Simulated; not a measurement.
# Magnetic state of EuN from several starts

A self-consistent run ends on one state, which hangs on the start. Several orders of EuN are therefore started and their energies compared.

Program: an electronic-structure code. Level of theory: LDA with U = 6 eV on Eu f; plane-wave spin-polarised DFT, collinear, default PAW files, self-consistent single point. Results are calculated unless marked as measured.

This is a report of a sequence of runs, with most program output left out.

## 1. Starting point

Symmetry: Fm-3m, No. 225, cubic system. The conventional cell has a = 5.014 Å, b = 5.014 Å, c = 5.014 Å, α = 90.00°, β = 90.00°, γ = 90.00°. Nearest to Eu lie 6 N at 2.51 Å. Nearest to N lie 6 Eu at 2.51 Å. Farther neighbours and most contacts between anions are not listed.

Coordinates:

```cif
data_structure
_symmetry_space_group_name_H-M 'Fm-3m'
_symmetry_Int_Tables_number 225
_cell_length_a 5.0140
_cell_length_b 5.0140
_cell_length_c 5.0140
_cell_angle_alpha 90.000
_cell_angle_beta 90.000
_cell_angle_gamma 90.000
_cell_volume 126.05
loop_
_atom_site_label
_atom_site_type_symbol
_atom_site_symmetry_multiplicity
_atom_site_Wyckoff_symbol
_atom_site_fract_x
_atom_site_fract_y
_atom_site_fract_z
_atom_site_occupancy
Eu1 Eu 4 a 0.00000 0.00000 0.00000 1
N1 N 4 b 0.50000 0.00000 0.00000 1
```

## 2. Order 1, typed as ferro +

A self-consistent run from these starting moments shows which magnetic state they lead to.

All moments start parallel, the simplest order.

Input file input.yaml:

```yaml
crystal:
  lattice:
    - [0.0, 2.507, 2.507]
    - [2.507, 0.0, 2.507]
    - [2.507, 2.507, 0.0]
  atoms:
    - { symbol: Eu, position: [0.0, 0.0, 0.0], spin: 7.0 }
    - { symbol: "N", position: [0.5, 0.5, 0.5] }
magnetization:
  spin_polarized: true
kpoints:
  mp_grid: { grid: [10, 10, 10] }
hamiltonian:
  xc: lda
  hubbard:
    sites: [{ species: Eu, l: f, u_eff: 6.0 }]
    projectors: ortho-atomic
scf:
  occupations: { method: fermi_dirac, width: 0.05 }
  lower_state_search: "off"
checkpoint:
  write: ground.run
  compress: false
  write_wavefunctions: false
  write_every: 100000
```

Launch:

```console
$ dft run input.yaml --threads 4 --pin off --max-ram 8192MiB --backend cpu --events-out ev --progress --plain --runs-dir out
```

It took 1.7 s on 4 threads of Arm Neoverse V1, shared host; peak memory 0.32 GiB; 5.4 s of CPU time.

Site moment by atom:

```tsv
atom	site moment (μB)
Eu1	6.39
N2	-0.58
```

The run ends ferromagnetic, with moments up to 6.39 μB.

## 3. Start 2: antiferro q=(0,1/2,1/2) +−

Wavevectors q are in fractions of the reciprocal vectors of the first cell as typed.

Now an order with opposed moments, at the same cutoff and smearing.

The cell is doubled to 4 atoms to hold this order.

input.yaml, the sections that differ from step 2:

```yaml
crystal:
  lattice:
    - [0.0, 2.507, 2.507]
    - [5.014, 0.0, 5.014]
    - [5.014, 2.507, 2.507]
  atoms:
    - { symbol: Eu, position: [0.0, 0.0, 0.0], spin: 7.0 }
    - { symbol: Eu, position: [0.0, 0.5, 0.0], spin: -7.0 }
    - { symbol: "N", position: [0.5, 0.0, 0.5] }
    - { symbol: "N", position: [0.5, 0.5, 0.5] }
kpoints:
  mp_grid: { grid: [10, 5, 10] }
# magnetization, hamiltonian, scf, checkpoint: as in step 2
```

Elapsed: 28 s, on 4 threads; peak memory 0.74 GiB.

Site moment by atom:

```tsv
atom	site moment (μB)
Eu1	6.04
Eu2	-6.04
N3	0.08
N4	-0.08
```

The run ends antiferromagnetic, with moments up to 6.04 μB, 59.7 meV an atom below the first run in free energy.

## 4. Order 3, typed as antiferro q=(0,0,1/2) +−

The density is converged from the given moments; the state reached depends on that start.

The cell is doubled to 4 atoms to hold this order.

This run holds the same structure in another cell (b 7.091 → 3.545 Å, c 6.141 → 7.091 Å, α 30.0 → 60.0°, β 54.7 → 60.0°).

input.yaml, the sections that differ from step 3:

```yaml
crystal:
  lattice:
    - [0.0, 2.507, 2.507]
    - [2.507, 0.0, 2.507]
    - [5.014, 5.014, 0.0]
  atoms:
    - { symbol: Eu, position: [0.0, 0.0, 0.0], spin: 7.0 }
    - { symbol: Eu, position: [0.0, 0.0, 0.5], spin: -7.0 }
    - { symbol: "N", position: [0.5, 0.5, 0.25] }
    - { symbol: "N", position: [0.5, 0.5, 0.75] }
kpoints:
  mp_grid: { grid: [10, 10, 5] }
# magnetization, hamiltonian, scf, checkpoint: as in step 3
```

Wall time 4 s (4 threads); peak memory 0.52 GiB; 15 s of CPU time.

Site moment by atom:

```tsv
atom	site moment (μB)
Eu1	6.40
Eu2	-6.40
N3	0.00
N4	0.00
```

The run ends antiferromagnetic, with moments up to 6.40 μB, 34.1 meV an atom above the first run in free energy.

## 5. The states side by side

Lowest of the starts tried; no proof of the ground state. Ranking, by row:

```tsv
typed order	final state	order kept	energy over the lowest (meV an atom)	energy (meV a magnetic atom)	largest moment (μB)	net moment (μB a cell)	atoms
antiferro q=(0,1/2,1/2) +-	antiferromagnetic	yes	0	0	6.036	0	4
ferro +	ferromagnetic	yes	59.69	119.4	6.394	6.015	2
antiferro q=(0,0,1/2) +-	antiferromagnetic	yes	93.77	187.5	6.4	0	4
```

## 6. Check by the couplings

Couplings from a run on the lowest state (constrained moments), for some of the shells:

```tsv
pair	distance (Å)	mean J (meV)	range within the shell (meV)
Eu–Eu	3.55	0.576	1.2
Eu–Eu	5.01	-0.444	2.4
Eu–Eu	6.14	0.0604	0
Eu–Eu	7.09	0.0783	0.12
Eu–Eu	7.93	0.0607	0.12
Eu–Eu	8.68	0.00455	0
Eu–Eu	9.38	0.00296	0.011
Eu–Eu	10.03	0.0612	0.038
```

With E = −Σ J e·e over ordered pairs, summed pair by pair out to 10.64 Å, the orders cost (meV a magnetic atom):

```tsv
typed order	self-consistent	from the couplings
antiferro q=(0,1/2,1/2) +-	0.0	0.0
ferro +	119.4	-6.6
antiferro q=(0,0,1/2) +-	187.5	-1.3
```

## 7. Summary of results

```json
{
  "lowest state found": "antiferromagnetic (typed antiferro q=(0,1/2,1/2) +−)",
  "largest site moment in that state": "6.04 μB",
  "net moment a cell in that state": "0 μB",
  "next state": "ferromagnetic, 119 meV a magnetic atom higher"
}
```

Of the runs that finished, the antiferromagnetic state from the start «antiferro q=(0,1/2,1/2) +−» lies lowest, with moments up to 6.04 μB, 119 meV a magnetic atom below the next, a ferromagnetic state. The moments on Eu change by no more than 6 % between the orders, so they keep their size. A coupling run on the lowest state with moments reads a negative rotation (-19 meV a cell at q = (0.00, 0.40, 0.40) of its cell, a point of a coarse mesh), so another order, collinear or not, may lie lower; for orders in the ranking the self-consistent energies outweigh this reading. The couplings rank the orders otherwise than the self-consistent runs; why was not tested.

Caveats: Only free energies at a smearing of 0.05 eV are compared; with states at the Fermi level the differences shift at zero width. Only the starts of this study were tried; further patterns, canted and longer-period orders are not in the ranking. The cell is a database entry; whether it is the phase that this substance takes at low temperature was not checked, so the results belong to this structure alone. The program's own search for lower states was off in the run that this rests on. The orders may have ended in unlike orbital states under U, so the ranking may not be one of magnetic orders alone and the state may not be the lowest. Open f shells have many stationary orbital fillings and no spin–orbit coupling acts here, so the state need not be the lowest and spin-only moments miss the orbital part.

[Logs and program files are shortened in this print: banners, set-up blocks, solver, clock and traceback lines can be left out without a mark of their own.]

[Logs are printed without paths, hosts, clocks, repeated set-up lines and the standing remarks that a program may print on its own settings, such as how far it seeks lower states.]

[Hosts, paths, dates, database ids (printed as entryN), source tags and the programs' standing remarks are cut or masked in the printed files.]

[Where a cell is said to come from a database of computed structures, the database is the Materials Project.]
